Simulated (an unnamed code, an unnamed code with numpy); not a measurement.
# Band extrema and thermoelectric coefficients of H, part 3 of 3

Aim: where do the bands of H have their extrema, how heavy are electrons and holes, and what Seebeck coefficient follows?

unnamed code; DFT PBEsol, scalar-relativistic, plane waves, norm-conserving pseudopotentials.

So far, gap on the ground-state mesh (eV): step 2 (a first look on a coarse mesh) 8.75; step 3 (relaxation) 8.88; step 5 (tight relaxation) 9.00; step 9 (effective masses) 9.00.

## (10) Transport from the interpolated bands (continued)

Rigid bands, constant relaxation time; rows that the mesh does not resolve are left out; y agrees with x. Transport, by row, the first 40 of 48 rows:

| T (K) | doping (cm^-3, + holes) | mu - E_VBM (eV) | S x (uV/K) | S z (uV/K) | sigma/tau x (1/(Ω m s)) | sigma/tau z (1/(Ω m s)) | kappa_e/tau x (W/(m K s)) | kappa_e/tau z (W/(m K s)) | S² sigma/tau x (W/(m K² s)) | S² sigma/tau z (W/(m K² s)) | R_H, B along z (cm³/C) | Lorenz number (1e-8 V²/K²) | conductivity mass (m_e) | minority/majority carriers | mean S with tau ~ 1/DOS (uV/K) |
| --- | --- | --- | --- | --- | --- | --- | --- | --- | --- | --- | --- | --- | --- | --- | --- |
| 300 | -1.00e21 | 9.143 | -69.7 | -72.8 | 2.51e19 | 4.28e19 | 1.69e14 | 2.91e14 | 1.22e11 | 2.27e11 | -0.00624 | 2.26 | 0.909 | 5.90e-155 | -45.8 |
| 300 | -3.00e20 | 9.056 | -135.5 | -138.4 | 7.84e18 | 1.29e19 | 4.79e13 | 8.04e13 | 1.44e11 | 2.48e11 | -0.0208 | 2.05 | 0.887 | 5.70e-153 | -101.3 |
| 300 | -1.00e20 | 9.01 | -216 | -218.7 | 2.64e18 | 4.32e18 | 1.52e13 | 2.53e13 | 1.23e11 | 2.06e11 | -0.0624 | 1.93 | 0.88 | 1.00e-151 | -175.6 |
| 300 | -3.00e19 | 8.972 | -314.3 | -316.8 | 7.96e17 | 1.30e18 | 4.43e12 | 7.38e12 | 7.87e10 | 1.30e11 | -0.208 | 1.87 | 0.878 | 1.50e-150 | -270.9 |
| 300 | -1.00e19 | 8.942 | -407.4 | -409.8 | 2.66e17 | 4.32e17 | 1.46e12 | 2.44e12 | 4.41e10 | 7.26e10 | -0.624 | 1.86 | 0.877 | 1.50e-149 | -362.9 |
| 300 | -3.00e18 | 8.91 | -510.5 | -513 | 7.97e16 | 1.30e17 | 4.38e11 | 7.30e11 | 2.08e10 | 3.41e10 | -2.08 | 1.85 | 0.877 | 1.70e-148 | -465.8 |
| 300 | -1.00e18 | 8.881 | -605 | -607.5 | 2.66e16 | 4.32e16 | 1.46e11 | 2.43e11 | 9.73e9 | 1.59e10 | -6.24 | 1.85 | 0.877 | 1.50e-147 | -560.2 |
| 300 | -1.00e17 | 8.822 | -803.4 | -805.9 | 2.66e15 | 4.32e15 | 1.46e10 | 2.43e10 | 1.72e9 | 2.81e9 | -62.4 | 1.85 | 0.877 | 1.50e-145 | -758.5 |
| 300 | 1.00e17 | 0.2011 | 891.5 | 877.5 | 3.89e14 | 1.65e15 | 2.30e9 | 8.56e9 | 3.09e8 | 1.27e9 | 56.6 | 1.81 | 3.49 | 1.50e-145 | 834.2 |
| 300 | 1.00e18 | 0.1415 | 693.1 | 679.1 | 3.89e15 | 1.65e16 | 2.30e10 | 8.56e10 | 1.87e9 | 7.59e9 | 5.66 | 1.81 | 3.49 | 1.50e-147 | 635.8 |
| 300 | 3.00e18 | 0.1131 | 598.5 | 584.5 | 1.17e16 | 4.94e16 | 6.91e10 | 2.57e11 | 4.18e9 | 1.69e10 | 1.89 | 1.81 | 3.49 | 1.70e-148 | 541.2 |
| 300 | 1.00e19 | 0.0817 | 495 | 481 | 3.89e16 | 1.64e17 | 2.31e11 | 8.57e11 | 9.54e9 | 3.81e10 | 0.566 | 1.81 | 3.49 | 1.50e-149 | 437.9 |
| 300 | 3.00e19 | 0.0525 | 401 | 387 | 1.17e17 | 4.92e17 | 6.95e11 | 2.58e12 | 1.88e10 | 7.37e10 | 0.188 | 1.82 | 3.49 | 1.60e-150 | 344.2 |
| 300 | 1.00e20 | 0.0188 | 299.7 | 285.5 | 3.90e17 | 1.63e18 | 2.35e12 | 8.66e12 | 3.50e10 | 1.33e11 | 0.0561 | 1.85 | 3.51 | 1.30e-151 | 244 |
| 300 | 3.00e20 | -0.017 | 211.5 | 197 | 1.18e18 | 4.80e18 | 7.29e12 | 2.65e13 | 5.27e10 | 1.87e11 | 0.0183 | 1.91 | 3.54 | 1.10e-152 | 158.4 |
| 300 | 1.00e21 | -0.072 | 128 | 112.5 | 3.98e18 | 1.51e19 | 2.64e13 | 9.09e13 | 6.53e10 | 1.91e11 | 0.00503 | 2.08 | 3.67 | 3.90e-154 | 79.6 |
| 600 | -1.00e21 | 9.128 | -125.5 | -132.4 | 2.44e19 | 4.25e19 | 2.95e14 | 5.45e14 | 3.85e11 | 7.45e11 | -0.00625 | 2.07 | 0.925 | 1.50e-77 | -89.4 |
| 600 | -3.00e20 | 9.024 | -211.8 | -217.7 | 7.58e18 | 1.28e19 | 8.55e13 | 1.54e14 | 3.40e11 | 6.09e11 | -0.0208 | 1.94 | 0.906 | 3.80e-76 | -169.6 |
| 600 | -1.00e20 | 8.954 | -300.8 | -306.5 | 2.55e18 | 4.29e18 | 2.80e13 | 5.00e13 | 2.31e11 | 4.03e11 | -0.0625 | 1.88 | 0.901 | 4.40e-75 | -256.1 |
| 600 | -3.00e19 | 8.887 | -402.5 | -408.1 | 7.68e17 | 1.29e18 | 8.33e12 | 1.48e13 | 1.24e11 | 2.14e11 | -0.208 | 1.86 | 0.899 | 5.40e-74 | -356.7 |
| 600 | -1.00e19 | 8.829 | -496.6 | -502.1 | 2.56e17 | 4.29e17 | 2.77e12 | 4.93e12 | 6.31e10 | 1.08e11 | -0.625 | 1.85 | 0.898 | 5.00e-73 | -450.5 |
| 600 | -3.00e18 | 8.766 | -600.1 | -605.7 | 7.68e16 | 1.29e17 | 8.30e11 | 1.48e12 | 2.77e10 | 4.72e10 | -2.08 | 1.85 | 0.898 | 5.60e-72 | -553.9 |
| 600 | -1.00e18 | 8.709 | -694.7 | -700.3 | 2.56e16 | 4.29e16 | 2.77e11 | 4.93e11 | 1.24e10 | 2.10e10 | -6.25 | 1.85 | 0.898 | 5.00e-71 | -648.5 |
| 600 | -1.00e17 | 8.59 | -893.1 | -898.7 | 2.56e15 | 4.29e15 | 2.77e10 | 4.93e10 | 2.04e9 | 3.47e9 | -62.5 | 1.85 | 0.898 | 5.00e-69 | -846.9 |
| 600 | 1.00e17 | 0.459 | 1001 | 966.9 | 4.01e14 | 1.42e15 | 5.67e9 | 1.42e10 | 4.02e8 | 1.33e9 | 42 | 1.91 | 3.8 | 5.00e-69 | 919 |
| 600 | 1.00e18 | 0.3399 | 802.2 | 768.5 | 4.01e15 | 1.42e16 | 5.67e10 | 1.42e11 | 2.58e9 | 8.41e9 | 4.2 | 1.91 | 3.8 | 5.00e-71 | 720.6 |
| 600 | 3.00e18 | 0.2831 | 707.6 | 673.9 | 1.20e16 | 4.27e16 | 1.70e11 | 4.25e11 | 6.02e9 | 1.94e10 | 1.4 | 1.91 | 3.8 | 5.60e-72 | 626 |
| 600 | 1.00e19 | 0.2207 | 604 | 570.2 | 4.01e16 | 1.42e17 | 5.67e11 | 1.42e12 | 1.46e10 | 4.63e10 | 0.419 | 1.91 | 3.8 | 5.00e-73 | 522.4 |
| 600 | 3.00e19 | 0.1634 | 509.6 | 475.8 | 1.20e17 | 4.26e17 | 1.70e12 | 4.25e12 | 3.13e10 | 9.65e10 | 0.139 | 1.91 | 3.8 | 5.50e-74 | 428 |
| 600 | 1.00e20 | 0.0995 | 407 | 373 | 4.02e17 | 1.41e18 | 5.71e12 | 1.42e13 | 6.65e10 | 1.97e11 | 0.0413 | 1.92 | 3.81 | 4.80e-75 | 325.3 |
| 600 | 3.00e20 | 0.038 | 315.5 | 280.8 | 1.21e18 | 4.18e18 | 1.73e13 | 4.26e13 | 1.20e11 | 3.30e11 | 0.0133 | 1.95 | 3.84 | 4.90e-76 | 233.6 |
| 600 | 1.00e21 | -0.0399 | 222.7 | 185.5 | 4.06e18 | 1.33e19 | 6.00e13 | 1.41e14 | 2.01e11 | 4.56e11 | 0.00355 | 2.04 | 3.95 | 3.20e-77 | 139 |
| 900 | -1.00e21 | 9.1 | -166.8 | -179.6 | 2.34e19 | 4.21e19 | 3.91e14 | 8.07e14 | 6.51e11 | 1.36e12 | -0.00628 | 1.99 | 0.952 | 1.60e-51 | -123.6 |
| 900 | -3.00e20 | 8.973 | -260.4 | -271.7 | 7.24e18 | 1.27e19 | 1.16e14 | 2.33e14 | 4.91e11 | 9.38e11 | -0.0209 | 1.9 | 0.933 | 2.80e-50 | -214.2 |
| 900 | -1.00e20 | 8.878 | -351.9 | -362.8 | 2.44e18 | 4.24e18 | 3.84e13 | 7.66e13 | 3.02e11 | 5.59e11 | -0.0628 | 1.87 | 0.928 | 2.90e-49 | -304.5 |
| 900 | -3.00e19 | 8.781 | -454.6 | -465.2 | 7.33e17 | 1.27e18 | 1.15e13 | 2.29e13 | 1.51e11 | 2.76e11 | -0.209 | 1.86 | 0.926 | 3.30e-48 | -406.6 |
| 900 | -1.00e19 | 8.694 | -548.9 | -559.5 | 2.44e17 | 4.25e17 | 3.83e12 | 7.61e12 | 7.37e10 | 1.33e11 | -0.628 | 1.86 | 0.925 | 3.00e-47 | -500.8 |
| 900 | -3.00e18 | 8.601 | -652.5 | -663.2 | 7.34e16 | 1.27e17 | 1.15e12 | 2.28e12 | 3.12e10 | 5.60e10 | -2.09 | 1.85 | 0.925 | 3.40e-46 | -604.4 |
| 900 | -1.00e18 | 8.515 | -747.2 | -757.8 | 2.45e16 | 4.25e16 | 3.83e11 | 7.60e11 | 1.37e10 | 2.44e10 | -6.28 | 1.85 | 0.925 | 3.00e-45 | -699 |
| 900 | -1.00e17 | 8.337 | -945.6 | -956.2 | 2.45e15 | 4.25e15 | 3.83e10 | 7.60e10 | 2.19e9 | 3.88e9 | -62.8 | 1.85 | 0.925 | 3.10e-43 | -897.4 |

Mean of the diagonal. Table of Seebeck coefficient by p-type doping:

| p-type doping (cm^-3) | 300 K (μV/K) | 600 K (μV/K) | 900 K (μV/K) |
| --- | --- | --- | --- |
| 1.0e17 | 887 | 989 | 1058 |
| 1.0e18 | 688 | 791 | 860 |
| 3.0e18 | 594 | 696 | 765 |
| 1.0e19 | 490 | 593 | 661 |
| 3.0e19 | 396 | 498 | 567 |
| 1.0e20 | 295 | 396 | 464 |
| 3.0e20 | 207 | 304 | 371 |
| 1.0e21 | 123 | 210 | 273 |

The density of states has structure finer than the step of the table below, so its rows give means over 0.5 eV, whole bins alone (the curve runs from -1.5 to 10.5 eV). Peaks (eV: height): -0.34: 4.06, 9.62: 1.7.

Table of density of states by energy, zero at the valence-band maximum; means over each step:

energy (eV), density of states (states/eV/cell) and a bar:
```
     -1.0       0.84 ##########
     -0.5       2.49 ##############################
      0.0       0.36 ####
      0.5       0.00 
      1.0       0.00 
      1.5       0.00 
      2.0       0.00 
      2.5       0.00 
      3.0       0.00 
      3.5       0.00 
      4.0       0.00 
      4.5       0.00 
      5.0       0.00 
      5.5       0.00 
      6.0       0.00 
      6.5       0.00 
      7.0       0.00 
      7.5       0.00 
      8.0       0.00 
      8.5       0.00 
      9.0       0.13 ##
      9.5       0.92 ###########
     10.0       0.96 ############
```

Settings: bands on 16×16×16 points, 2118 star functions (5 a point), sums on 90×90×105; no shift of the gap.

The thermal density-of-states mass of electrons, 2.4 mₑ, agrees with 2.4 mₑ from the curvature and the valley count.

## (11) Results

```
gap                                                      : 8.999 eV, indirect
valence-band maximum                                     : M
conduction-band minimum                                  : N
electron masses (mₑ)                                     : 0.535, 1.08, 1.46
electron valleys                                         : 4
hole masses (mₑ)                                         : 1.51, 7.62, 7.62
Seebeck coefficient at 300 K, n-type 1e19 cm⁻³ (x, y, z) : -407, -407, -410 µV/K
Seebeck coefficient at 300 K, p-type 1e19 cm⁻³ (x, y, z) : 495, 495, 481 µV/K
```

H has an indirect gap of 9.00 eV at this level, from M to N, with conductivity masses of 0.86 mₑ (from the curvature) for electrons and 3.2 mₑ for holes. The conduction valley is anisotropic: its heaviest mass is 2.7 times its lightest. At 1e20 cm⁻³ and 300 K the power factor over τ is larger for electrons, by a factor of 2.2; equal relaxation times are assumed, which favours heavy bands. Between 1e17 and 1e18 cm⁻³ the Seebeck coefficient of holes falls by 198 µV/K, the (k/e) ln 10 = 198 µV/K a decade of a non-degenerate gas. Semilocal functionals usually give gaps that are too small, and light masses that are too light along with them.

Measured cost of this study's runs, whether or not they are used above (unnamed code, PBEsol, H, 2 atoms, cutoff 979.6 eV), all on 4 threads of Intel Xeon at 2.50GHz (Skylake/Cascade Lake), shared host:

| run | k-mesh | dense mesh | runs | wall time |
| --- | --- | --- | --- | --- |
| SCF | 8×8×8 | – | 1 | 3.7 s |
| cell relaxation | 10×10×10 | – | 3 | 14 to 68 s each |
| SCF, dense-mesh levels and bands, from a saved state | 10×10×10 | 16×16×16 | 1 | 12 s |
| SCF and states at listed k-points, from a saved state | 10×10×10 | – | 3 | 4.8 to 9.5 s each |

Each time is that of one step. Some steps read the files of earlier runs, which need not all be listed here.

[Launcher and loader lines and one remark on files are left out of these logs.]

[Logs are printed without paths, hosts, clocks, repeated set-up lines and the standing remarks that a program may print on its own settings, such as how far it seeks lower states.]

[Hosts, paths, dates, database ids (printed as entryN), source tags and the programs' standing remarks are cut or masked in the printed files.]
